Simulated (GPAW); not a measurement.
Two runs on SnO2 (Pnnm).

```xyz
6
Lattice="4.7880 0.0000 0.0000 0.0000 4.8666 0.0000 0.0000 0.0000 3.2409" Properties=species:S:1:pos:R:3 pbc="T T T"
Sn    2.3940    2.4333    1.6204
Sn    0.0000    0.0000    0.0000
O     1.3974    1.5624    0.0000
O     3.7914    0.8709    1.6204
O     0.9966    3.9957    1.6204
O     3.3906    3.3042    0.0000
```

The cell and positions are those that the Materials Project relaxed with its own functionals (PBE, PBE+U or r2SCAN), kept fixed. This is not the form that SnO2 usually takes at ambient conditions.

The first (GPAW, G0W0 on LDA, PAW, 2×2×4 mesh, 118 bands, screening to 78 eV, Godby-Needs plasmon pole) moved the gap on the mesh from 0.70 eV to 1.97 eV.

What gap does the second give (GPAW, one-shot HSE06 on LDA, PAW, 2×2×4 mesh, static)?

2.38 eV, that is +0.41 eV from the first. A hybrid holds a fixed share of exchange, and no screening is computed.

The 2×2×4 mesh is coarse for this cell, which bears on the long-range parts of exchange and screening.

Wall times in the study that this comes from, which may hold more runs than are used here (GPAW, SnO2, 6 atoms, cutoff 600 eV), all on 4 MPI ranks of Arm Neoverse V2, shared host:

| run | level | k-mesh | bands | screening cutoff | frequencies | wall time |
| --- | --- | --- | --- | --- | --- | --- |
| SCF | LDA | 6×6×8 | – | – | – | 41 s |
| states at fixed density | LDA | 2×2×4 | 264 | – | – | 47 s |
| G0W0 | LDA | 2×2×4 | 118 | 78 eV | plasmon pole | 24 s |
| hybrid levels | HSE06 on LDA | 2×2×4 | – | – | – | 2.7 s |

Each time is that of one step. Some steps read the files of earlier runs, which need not all be listed here.

[Paths, hosts, dates, memory and timing lines, banners, echoed tables and standing remarks are left out of the program output.]

[Logs are printed without paths, hosts, clocks, repeated set-up lines and the standing remarks that a program may print on its own settings, such as how far it seeks lower states.]

[Runs of the session that timed out or met a known fault of the program may be left out.]

[Hosts, paths, dates, database ids (printed as entryN), source tags and the programs' standing remarks are cut or masked in the printed files.]
